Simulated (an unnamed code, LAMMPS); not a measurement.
# Charge trapping in glassy 67P2O5-20BaO-13Al2O3 (mol %) (86 atoms)

Does an extra electron or hole in glassy 67P2O5-20BaO-13Al2O3 (mol %) (86 atoms) stay spread out, or do the atoms trap it?

Method: Kohn-Sham DFT, PBE, PAW (set soft_2), plane waves, in the unnamed code.

### Step 1. Set-up

The cell holds 86 atoms: 20 P, 3 Ba, 4 Al and 59 O. Cell: a = 10.771 Å, b = 10.771 Å, c = 10.771 Å, α = 90.0°, β = 90.0°, γ = 90.0°. 86 atoms (20 P, 3 Ba, 4 Al, 59 O) placed at random at 2.81 g/cm³, melted at 4000 K for 10 ps at fixed volume with the Morse and Coulomb pair potential with partial charges (Pedone, Malavasi, Menziani, Cormack and Segre, J. Phys. Chem. B 110, 11780 (2006)). Quenched from 4000 K to 300 K at 20 K/ps and fixed volume, held 10 ps at zero pressure, then minimised at fixed cell.

What the set-up can't give: The quench rate of 20 K/ps far exceeds what a furnace or splat quench reaches, so expect more defects and frozen-in strain than in a real sample. The starting topology of bonds comes from the classical model, and needn't be the one that DFT or experiment would give. Only the Γ point is sampled, in a cell whose shortest periodic width is 11 Å. Spin–orbit coupling is left out, which matters for the levels of the heavy elements.

### Step 2. Single point at the start

The forces at the start show how far the geometry lies from a minimum of this functional.

Contents of input.yaml:

```yaml
crystal:
  lattice:
    - [10.77141, 0.0, 0.0]
    - [0.0, 10.77141, 0.0]
    - [0.0, 0.0, 10.77141]
  atoms:
    - { symbol: P, position: [0.07407, 0.69339, 0.23456] }
    - { symbol: P, position: [0.81905, 0.10532, 0.76899] }
    - { symbol: P, position: [0.21983, 0.94507, 0.4411] }
    - { symbol: P, position: [0.12817, 0.23153, 0.04379] }
    - { symbol: P, position: [0.20863, 0.005, 0.88252] }
    - { symbol: P, position: [0.03705, 0.3251, 0.44305] }
    - { symbol: P, position: [0.62757, 0.00762, 0.15503] }
    - { symbol: P, position: [0.51261, 0.72726, 0.9379] }
    - { symbol: P, position: [0.79791, 0.78153, 0.56813] }
    - { symbol: P, position: [0.47659, 0.54721, 0.46054] }
    - { symbol: P, position: [0.53003, 0.52754, 0.7349] }
    - { symbol: P, position: [0.43902, 0.09305, 0.54629] }
    - { symbol: P, position: [0.86146, 0.94881, 0.99703] }
    - { symbol: P, position: [0.83992, 0.35973, 0.64904] }
    - { symbol: P, position: [0.19062, 0.56911, 0.46543] }
    - { symbol: P, position: [0.61402, 0.29395, 0.14764] }
    - { symbol: P, position: [0.78292, 0.01617, 0.39537] }
    - { symbol: P, position: [0.34962, 0.40189, 0.10714] }
    - { symbol: P, position: [0.39472, 0.27537, 0.76512] }
    - { symbol: P, position: [0.24497, 0.76617, 0.02285] }
    - { symbol: Ba, position: [0.84101, 0.55982, 0.94599] }
    - { symbol: Ba, position: [0.12778, 0.49732, 0.80406] }
    - { symbol: Ba, position: [0.77398, 0.55274, 0.27474] }
    - { symbol: Al, position: [0.59078, 0.91945, 0.72781] }
    - { symbol: Al, position: [0.02314, 0.92345, 0.66451] }
    - { symbol: Al, position: [0.03555, 0.03019, 0.23702] }
    - { symbol: Al, position: [0.63098, 0.28312, 0.44333] }
    - { symbol: O, position: [0.25666, 0.28826, 0.77158] }
    - { symbol: O, position: [0.11718, 0.93934, 0.53817] }
    - { symbol: O, position: [0.74474, 0.12864, 0.46854] }
    - { symbol: O, position: [0.61338, 0.68113, 0.02023] }
    - { symbol: O, position: [0.31931, 0.0391, 0.49151] }
    - { symbol: O, position: [0.28457, 0.8218, 0.43439] }
    - { symbol: O, position: [0.54406, 0.84531, 0.86558] }
    - { symbol: O, position: [0.23087, 0.90409, 0.98345] }
    - { symbol: O, position: [0.12857, 0.63057, 0.35201] }
    - { symbol: O, position: [0.51175, 0.57616, 0.6004] }
    - { symbol: O, position: [0.16899, 0.12195, 0.95635] }
    - { symbol: O, position: [0.91871, 0.805, 0.63626] }
    - { symbol: O, position: [0.61675, 0.15005, 0.13083] }
    - { symbol: O, position: [0.47787, 0.34121, 0.13877] }
    - { symbol: O, position: [0.69691, 0.36567, 0.06433] }
    - { symbol: O, position: [0.5105, 0.15984, 0.44552] }
    - { symbol: O, position: [0.32006, 0.01852, 0.80257] }
    - { symbol: O, position: [0.30637, 0.47834, 0.21385] }
    - { symbol: O, position: [0.13098, 0.43526, 0.46512] }
    - { symbol: O, position: [0.33316, 0.5542, 0.46177] }
    - { symbol: O, position: [0.1682, 0.97797, 0.31359] }
    - { symbol: O, position: [0.78625, 0.89658, 0.47468] }
    - { symbol: O, position: [0.51434, 0.41158, 0.45016] }
    - { symbol: O, position: [0.0746, 0.16866, 0.1563] }
    - { symbol: O, position: [0.50935, 0.94306, 0.13724] }
    - { symbol: O, position: [0.04341, 0.31822, 0.97718] }
    - { symbol: O, position: [0.51027, 0.98576, 0.60311] }
    - { symbol: O, position: [0.68616, 0.99686, 0.28741] }
    - { symbol: O, position: [0.35874, 0.47437, 0.98908] }
    - { symbol: O, position: [0.44555, 0.41045, 0.73566] }
    - { symbol: O, position: [0.49572, 0.63178, 0.82691] }
    - { symbol: O, position: [0.72904, 0.35879, 0.56141] }
    - { symbol: O, position: [0.10216, 0.95912, 0.80256] }
    - { symbol: O, position: [0.85924, 0.05981, 0.9011] }
    - { symbol: O, position: [0.9513, 0.32154, 0.5607] }
    - { symbol: O, position: [0.95304, 0.36573, 0.34026] }
    - { symbol: O, position: [0.42501, 0.19571, 0.64754] }
    - { symbol: O, position: [0.9888, 0.7941, 0.27856] }
    - { symbol: O, position: [0.10777, 0.20775, 0.43268] }
    - { symbol: O, position: [0.86197, 0.82929, 0.92947] }
    - { symbol: O, position: [0.65869, 0.30786, 0.28159] }
    - { symbol: O, position: [0.90315, 0.04134, 0.32859] }
    - { symbol: O, position: [0.54276, 0.62293, 0.36726] }
    - { symbol: O, position: [0.24925, 0.29998, 0.08299] }
    - { symbol: O, position: [0.3843, 0.74015, 0.00209] }
    - { symbol: O, position: [0.79647, 0.66175, 0.49982] }
    - { symbol: O, position: [0.7375, 0.96616, 0.07066] }
    - { symbol: O, position: [0.65687, 0.4863, 0.76726] }
    - { symbol: O, position: [0.8975, 0.46583, 0.7166] }
    - { symbol: O, position: [0.18189, 0.74218, 0.14908] }
    - { symbol: O, position: [0.46227, 0.23437, 0.87847] }
    - { symbol: O, position: [0.68977, 0.80385, 0.65702] }
    - { symbol: O, position: [0.17272, 0.6942, 0.92919] }
    - { symbol: O, position: [0.96756, 0.96625, 0.08606] }
    - { symbol: O, position: [0.82074, 0.24487, 0.73894] }
    - { symbol: O, position: [0.99913, 0.60518, 0.15645] }
    - { symbol: O, position: [0.69196, 0.0471, 0.75751] }
    - { symbol: O, position: [0.1588, 0.62217, 0.58902] }
    - { symbol: O, position: [0.90844, 0.04531, 0.67938] }
kpoints:
  mp_grid: { grid: [1, 1, 1] }
hamiltonian:
  xc: pbe
scf:
  occupations: { method: fixed }
output:
  forces: true
```

Launch:

```bash
dft run input.yaml --threads 4 --pin off --max-ram 8192MiB --backend cpu --events-out ev --progress --plain --runs-dir out
```

Numbers of over 12 decimals in the logs are rounded to 6 here.

Log:

```text
Engine: dft, aarch64-unknown-linux-gnu
Pseudopotentials: kind: paw
Pseudopotential: P, paw, valence charge 5, recommended cutoff 420 eV (normal), P.paw
Pseudopotential: Ba, paw, valence charge 10, recommended cutoff 420 eV (normal), Ba.paw
Pseudopotential: Al, paw, valence charge 3, recommended cutoff 420 eV (normal), Al.paw
Pseudopotential: O, paw, valence charge 6, recommended cutoff 420 eV (normal), O.paw
[... 5 lines on functional and potentials left out ...]
Crystal: 86 atoms, lattice volume = 1249.734 Å³
Basis set: ecut = 420 eV, 24303 PW (Γ), exchange–correlation on 144×144×144 points (8 copies of the dense FFT grid, shifted against one another)
Bands: 334, of which v1, the nominal top of the filled ones, is band 248 counted from 1 (247 counted from 0)
Symmetry: 1 space group operations
Space group: P1 (ITA 1), of the structure as read, at distance tolerance 1.1e-4 Å
k-points: 1
[... 9 lines on functional and potentials left out ...]
Initial density: superposition of atomic densities (neutral atoms: chi_scale 0, normalization atom), corrected by the library's trained network
Initial wavefunctions: pseudopotential atomic-orbital guess
Functional: x = pbe(κ = 0.804, μ = 0.219515), c = pbe(β = 0.066725)
SCF iter   1: F=—  HF=-68630.556016 eV  |F-HF|=—  |Δ(HF+E_count)|=         —  Δρ=4.08e-3  dr2=2.98e-1  ethr=1.77e-3  ⟨swp⟩=8.0  Hψ=1222  notcnv=0  defer=83
preconditioner: auto → Resta (q_TF=auto, 2.339 Å⁻¹)  ε∞=3.0  [insulator: Δε(μ)=3.187 eV  Ē_g=16.401 eV  n_scr=256 (ndim 8)  ℏωp=23.3 eV  f_vac=0.186  ε∞_Penn≈3.0]
SCF iter   2: F=—  HF=-68630.504182 eV  |F-HF|=—  |Δ(HF+E_count)|=   5.18e-2  Δρ=2.23e-3  dr2=6.81e-2  ethr=6.01e-5  ⟨swp⟩=4.0  Hψ=553  notcnv=0  defer=84
SCF iter   3: F=—  HF=-68630.494418 eV  |F-HF|=—  |Δ(HF+E_count)|=   9.76e-3  Δρ=9.22e-4  dr2=2.26e-2  ethr=1.37e-5  ⟨swp⟩=4.0  Hψ=467  notcnv=0  defer=73
automatic band count: iteration 3 solves 323 bands in place of 334: the levels show a gap, and the empty bands left out lie too high to hold charge; the band table lists the bands solved (type scf.n_extra_bands for more)
SCF iter   4: F=—  HF=-68630.488286 eV  |F-HF|=—  |Δ(HF+E_count)|=   6.13e-3  Δρ=3.49e-4  dr2=1.72e-3  ethr=4.56e-6  ⟨swp⟩=4.0  Hψ=465  notcnv=0  defer=73
SCF iter   5: F=—  HF=-68630.488129 eV  |F-HF|=—  |Δ(HF+E_count)|=   1.57e-4  Δρ=1.95e-4  dr2=4.08e-4  ethr=3.47e-7  ⟨swp⟩=3.0  Hψ=549  notcnv=0  defer=73
SCF iter   6: F=—  HF=-68630.488112 eV  |F-HF|=—  |Δ(HF+E_count)|=   1.69e-5  Δρ=6.34e-5  dr2=4.24e-5  ethr=8.23e-8  ⟨swp⟩=3.0  Hψ=503  notcnv=0  defer=73
SCF iter   7: F=—  HF=-68630.489349 eV  |F-HF|=—  |Δ(HF+E_count)|=   1.24e-3  Δρ=2.57e-5  dr2=7.42e-6  ethr=8.55e-9  ⟨swp⟩=3.0  Hψ=488  notcnv=0  defer=73
SCF iter   8: F=—  HF=-68630.489351 eV  |F-HF|=—  |Δ(HF+E_count)|=   1.27e-6  Δρ=1.01e-5  dr2=1.21e-6  ethr=1.50e-9  ⟨swp⟩=3.0  Hψ=513  notcnv=0  defer=73
SCF iter   9: F=—  HF=-68630.489351 eV  |F-HF|=—  |Δ(HF+E_count)|=   4.69e-7  Δρ=3.08e-6  dr2=1.29e-7  ethr=2.43e-10  ⟨swp⟩=3.0  Hψ=463  notcnv=0  defer=73
SCF iter  10: F=-68630.489351 eV  HF=-68630.489351 eV  |F-HF|=1.26e-8  |Δ(HF+E_count)|=   6.10e-8  Δρ=1.74e-6  dr2=3.27e-8  ethr=2.02e-11  ⟨swp⟩=5.0  Hψ=1106  notcnv=0
SCF 1 converged in 10 iterations: F = -68630.489351 eV  dr2 = 3.27e-8
  greatest PAW one-centre occupation: 0.955 electrons in one spin orbital (limit 2), on the Ba atom at site 21 (counted from 0), in its partial waves of l = 0
SCF converged after 10 iterations
Free energy (F): -68630.489351 eV
Harris-Foulkes:  -68630.489351 eV  (|F-HF|=1.26e-8)
Internal energy: -68630.489351 eV  (E = F + TS)
E sigma→0 (E₀):  -68630.489351 eV
Fermi energy:    4.228540 eV
--- Per-component energies (eV) ---
  E_band       = -2714.679891
  E_kinetic    = 12688.697751
  E_local      = -35819.524441  (includes V_loc(G=0)·N_el)
  E_nonlocal   = 3654.295180
  E_hartree    = 13274.604299
  E_xc         = -6291.758366
  E_vxc        = -7351.665987  (∫ρ·V_xc dr)
  E_paw        = -38305.198556  (= ΣΔE_a)
  E_vpaw       = -2435.836466  (= ΣTr[D̂ρ^β])
  E_aug_tail   = 0.149718  (compensation charges beyond the density's cutoff)
  E_ewald      = -17831.754936
  E_smearing   = -0.000000  (= −TS)
  E_closure    = -0.000000  (closes the sum)
  Σ components = -68630.489351   (vs F -68630.489351, Δ=0.00e0)
--- Forces (eV/Å), atoms counted from 1 ---
  atom   1  P     -3.78126870     0.81331134    -0.34224485
  atom   2  P     -0.14637402    -3.76741607    -1.69062748
  atom   3  P      0.43194415    -4.86378084    -0.16418667
  atom   4  P     -0.33746082     0.99463576     0.41281982
  atom   5  P      2.01937559     0.67300306    -3.72638429
  atom   6  P     -0.36343426    -1.56503605    -3.09894642
  atom   7  P     -1.23451380    -0.41709791     0.09314282
  atom   8  P      2.54113703     0.05323849    -0.32017779
  atom   9  P     -0.32871352    -0.89105643     0.14031833
  atom  10  P      1.90282126    -1.83135593    -1.78897588
  atom  11  P      1.67201305    -2.84998721     0.39849145
  atom  12  P      0.78869098     0.25500314     0.10775066
  atom  13  P      1.39579787    -1.46939760     0.25081197
  atom  14  P      1.25150334     0.05202015    -3.12467704
[...]
atom  85  O     -0.12574766     0.37662173     0.12369791
  atom  86  O      0.53607810     0.50737507    -0.29555227
  max |Σ_I F_I| component: 2.62e-5 eV/Å
```

Elapsed: 11 s, on 4 threads of Arm Neoverse V1, shared host; peak memory 1.4 GiB.

The r.m.s. force at the start is 1.2 eV/Å.

### Step 3. Relaxation

With the cell held, the atoms are moved downhill towards a nearby minimum.

Contents of input.yaml:

```yaml
crystal:
  lattice:
    - [10.77141, 0.0, 0.0]
    - [0.0, 10.77141, 0.0]
    - [0.0, 0.0, 10.77141]
  atoms:
    [... the 86 atom lines of step 2 ...]
kpoints:
  mp_grid: { grid: [1, 1, 1] }
hamiltonian:
  xc: pbe
scf:
  occupations: { method: fixed }
output:
  forces: true
relax:
  f_tol: 0.05
  max_steps: 120
```

Log:

```text
[...]
Crystal: 86 atoms, lattice volume = 1249.734 Å³
Basis set: ecut = 420 eV, 24303 PW (Γ), exchange–correlation on 144×144×144 points (8 copies of the dense FFT grid, shifted against one another)
Bands: 334, of which v1, the nominal top of the filled ones, is band 248 counted from 1 (247 counted from 0)
Symmetry: 1 space group operations
[...]
k-points: 1
[...]
SCF iter   1: F=—  HF=-68630.556016 eV  |F-HF|=—  |Δ(HF+E_count)|=         —  Δρ=4.08e-3  dr2=2.98e-1  ethr=1.77e-3  ⟨swp⟩=8.0  Hψ=1222  notcnv=0  defer=83
[...]
SCF iter   6: F=-68630.489335 eV  HF=-68630.489340 eV  |F-HF|=4.21e-6  |Δ(HF+E_count)|=   1.98e-5  Δρ=6.21e-5  dr2=4.07e-5  ethr=1.26e-8  ⟨swp⟩=4.0  Hψ=1331  notcnv=0
SCF 1 converged in 6 iterations: F = -68630.489335 eV  dr2 = 4.07e-5
[...]
relax step   1: F+E_penalty+E_count = -68630.48933538 eV  Δ(F+E_penalty+E_count) = +0.000e0 eV  max|allowed force component| = 4.863e0 eV/Å  Δτ_max = 0.0000 Å  (6 SCF iters, dr2 threshold 6.25e-5 eV, accepted)
[... from here on, the SCF cycles and remarks between the steps are left out ...]
relax step   2: F+E_penalty+E_count = -68633.09761160 eV  Δ(F+E_penalty+E_count) = -2.608e0 eV  max|allowed force component| = 3.811e0 eV/Å  Δτ_max = 0.1968 Å  (6 SCF iters, dr2 threshold 1.00e-4 eV, accepted)
relax step   3: F+E_penalty+E_count = -68635.97220558 eV  Δ(F+E_penalty+E_count) = -2.875e0 eV  max|allowed force component| = 1.510e0 eV/Å  Δτ_max = 0.1970 Å  (7 SCF iters, dr2 threshold 1.00e-4 eV, accepted)
relax step   4: F+E_penalty+E_count = -68637.07055088 eV  Δ(F+E_penalty+E_count) = -1.098e0 eV  max|allowed force component| = 1.227e0 eV/Å  Δτ_max = 0.1975 Å  (7 SCF iters, dr2 threshold 1.00e-4 eV, accepted)
relax step   5: F+E_penalty+E_count = -68638.02050508 eV  Δ(F+E_penalty+E_count) = -9.500e-1 eV  max|allowed force component| = 6.721e-1 eV/Å  Δτ_max = 0.2000 Å  (6 SCF iters, dr2 threshold 1.00e-4 eV, accepted)
relax step   6: F+E_penalty+E_count = -68638.45707886 eV  Δ(F+E_penalty+E_count) = -4.366e-1 eV  max|allowed force component| = 8.985e-1 eV/Å  Δτ_max = 0.2000 Å  (6 SCF iters, dr2 threshold 1.00e-4 eV, accepted)
relax step   7: F+E_penalty+E_count = -68638.66021539 eV  Δ(F+E_penalty+E_count) = -2.031e-1 eV  max|allowed force component| = 7.885e-1 eV/Å  Δτ_max = 0.1945 Å  (6 SCF iters, dr2 threshold 1.00e-4 eV, accepted)
relax step   8: F+E_penalty+E_count = -68638.89566706 eV  Δ(F+E_penalty+E_count) = -2.355e-1 eV  max|allowed force component| = 6.258e-1 eV/Å  Δτ_max = 0.2000 Å  (6 SCF iters, dr2 threshold 1.00e-4 eV, accepted)
relax step   9: F+E_penalty+E_count = -68639.01086948 eV  Δ(F+E_penalty+E_count) = -1.152e-1 eV  max|allowed force component| = 4.863e-1 eV/Å  Δτ_max = 0.1607 Å  (6 SCF iters, dr2 threshold 1.00e-4 eV, accepted)
relax step  10: F+E_penalty+E_count = -68639.19673270 eV  Δ(F+E_penalty+E_count) = -1.859e-1 eV  max|allowed force component| = 2.935e-1 eV/Å  Δτ_max = 0.2000 Å  (6 SCF iters, dr2 threshold 1.00e-4 eV, accepted)
relax step  11: F+E_penalty+E_count = -68639.25059294 eV  Δ(F+E_penalty+E_count) = -5.386e-2 eV  max|allowed force component| = 1.777e-1 eV/Å  Δτ_max = 0.0709 Å  (6 SCF iters, dr2 threshold 3.14e-5 eV, accepted)
relax step  12: F+E_penalty+E_count = -68639.27803328 eV  Δ(F+E_penalty+E_count) = -2.744e-2 eV  max|allowed force component| = 4.124e-1 eV/Å  Δτ_max = 0.1570 Å  (7 SCF iters, dr2 threshold 1.15e-5 eV, accepted)
relax step  13: F+E_penalty+E_count = -68639.35480712 eV  Δ(F+E_penalty+E_count) = -7.677e-2 eV  max|allowed force component| = 3.159e-1 eV/Å  Δτ_max = 0.2000 Å  (6 SCF iters, dr2 threshold 6.23e-5 eV, accepted)
relax step  14: F+E_penalty+E_count = -68639.43613494 eV  Δ(F+E_penalty+E_count) = -8.133e-2 eV  max|allowed force component| = 1.728e-1 eV/Å  Δτ_max = 0.2000 Å  (6 SCF iters, dr2 threshold 5.85e-5 eV, accepted)
relax step  15: F+E_penalty+E_count = -68639.43935506 eV  Δ(F+E_penalty+E_count) = -3.220e-3 eV  max|allowed force component| = 5.801e-1 eV/Å  Δτ_max = 0.1972 Å  (7 SCF iters, dr2 threshold 8.94e-6 eV, accepted)
relax step  16: F+E_penalty+E_count = -68639.46468218 eV  Δ(F+E_penalty+E_count) = -2.533e-2 eV  max|allowed force component| = 3.944e-1 eV/Å  Δτ_max = 0.2000 Å  (6 SCF iters, dr2 threshold 1.00e-4 eV, accepted)
relax step  17: F+E_penalty+E_count = -68639.49863784 eV  Δ(F+E_penalty+E_count) = -3.396e-2 eV  max|allowed force component| = 2.500e-1 eV/Å  Δτ_max = 0.1122 Å  (6 SCF iters, dr2 threshold 7.19e-5 eV, accepted)
relax step  18: F+E_penalty+E_count = -68639.44696116 eV  Δ(F+E_penalty+E_count) = +5.168e-2 eV  max|allowed force component| = 1.009e0 eV/Å  Δτ_max = 0.2000 Å  (7 SCF iters, dr2 threshold 2.51e-5 eV, rejected (line search))
relax step  19: F+E_penalty+E_count = -68639.53025412 eV  Δ(F+E_penalty+E_count) = -3.162e-2 eV  max|allowed force component| = 9.345e-2 eV/Å  Δτ_max = 0.1000 Å  (9 SCF iters, accepted)
relax step  20: F+E_penalty+E_count = -68639.53011174 eV  Δ(F+E_penalty+E_count) = +1.424e-4 eV  max|allowed force component| = 1.567e-1 eV/Å  Δτ_max = 0.1000 Å  (9 SCF iters, rejected (line search))
relax step  21: F+E_penalty+E_count = -68639.54002890 eV  Δ(F+E_penalty+E_count) = -9.775e-3 eV  max|allowed force component| = 5.074e-2 eV/Å  Δτ_max = 0.0488 Å  (9 SCF iters, accepted)
relax step  22: F+E_penalty+E_count = -68639.54149794 eV  Δ(F+E_penalty+E_count) = -1.469e-3 eV  max|allowed force component| = 4.497e-2 eV/Å  Δτ_max = 0.0290 Å  (8 SCF iters, accepted)
SCF converged after 8 iterations
Free energy (F): -68639.541498 eV
[...]
Internal energy: -68639.541498 eV  (E = F + TS)
E sigma→0 (E₀):  -68639.541498 eV
Fermi energy:    3.293849 eV
[...]
--- Forces (eV/Å), atoms counted from 1 ---
  atom   1  P      0.02421271    -0.00782351     0.00793143
  atom   2  P      0.00059923    -0.00096836    -0.00278682
  atom   3  P     -0.01281857     0.01505911    -0.00154140
  atom   4  P     -0.00412909    -0.00637589     0.00595002
  atom   5  P     -0.00020997    -0.00641242     0.00262940
  atom   6  P      0.01770080    -0.00074202     0.01550376
  atom   7  P      0.00723466    -0.00115591    -0.01864329
  atom   8  P     -0.01542167    -0.00549652     0.00158997
  atom   9  P     -0.00858164    -0.00841335    -0.01406444
  atom  10  P      0.00890953     0.02362153    -0.01769257
  atom  11  P     -0.00400680     0.00625212    -0.00951470
  atom  12  P     -0.00497616    -0.01603719    -0.00375858
  atom  13  P     -0.01128665     0.00274926    -0.00134605
  atom  14  P     -0.00480641     0.01063148    -0.01939220
[...]
atom  85  O      0.00289193    -0.00873032     0.00167483
  atom  86  O     -0.01433541     0.00284144    -0.00346383
  max |Σ_I F_I| component: 8.62e-6 eV/Å
--- Relaxed structure (22 steps of the walk, 20 accepted, 0 SCFs on fresh bases) ---
  F+E_penalty+E_count = -68639.54149794 eV   max|allowed force component| = 4.497e-2 eV/Å
  atoms:
    - { symbol: P, position: [0.086532, 0.690812, 0.231673] }
    - { symbol: P, position: [0.828950, 0.094377, 0.781057] }
    - { symbol: P, position: [0.238172, 0.961634, 0.442335] }
    - { symbol: P, position: [0.133897, 0.195285, 0.036925] }
[...]
- { symbol: O, position: [0.931418, 0.052206, 0.695667] }
```

Elapsed: 3.2 min, on 4 threads; peak memory 1.3 GiB.

The relaxation converged after 22 steps, 9.05 eV below its start, with a largest force component of 0.045 eV/Å.

(Part 1 of 4 ends here.)

[Logs are printed without paths, hosts, clocks, repeated set-up lines and the standing remarks that a program may print on its own settings, such as how far it seeks lower states.]

[Hosts, paths, dates, database ids (printed as entryN), source tags and the programs' standing remarks are cut or masked in the printed files.]
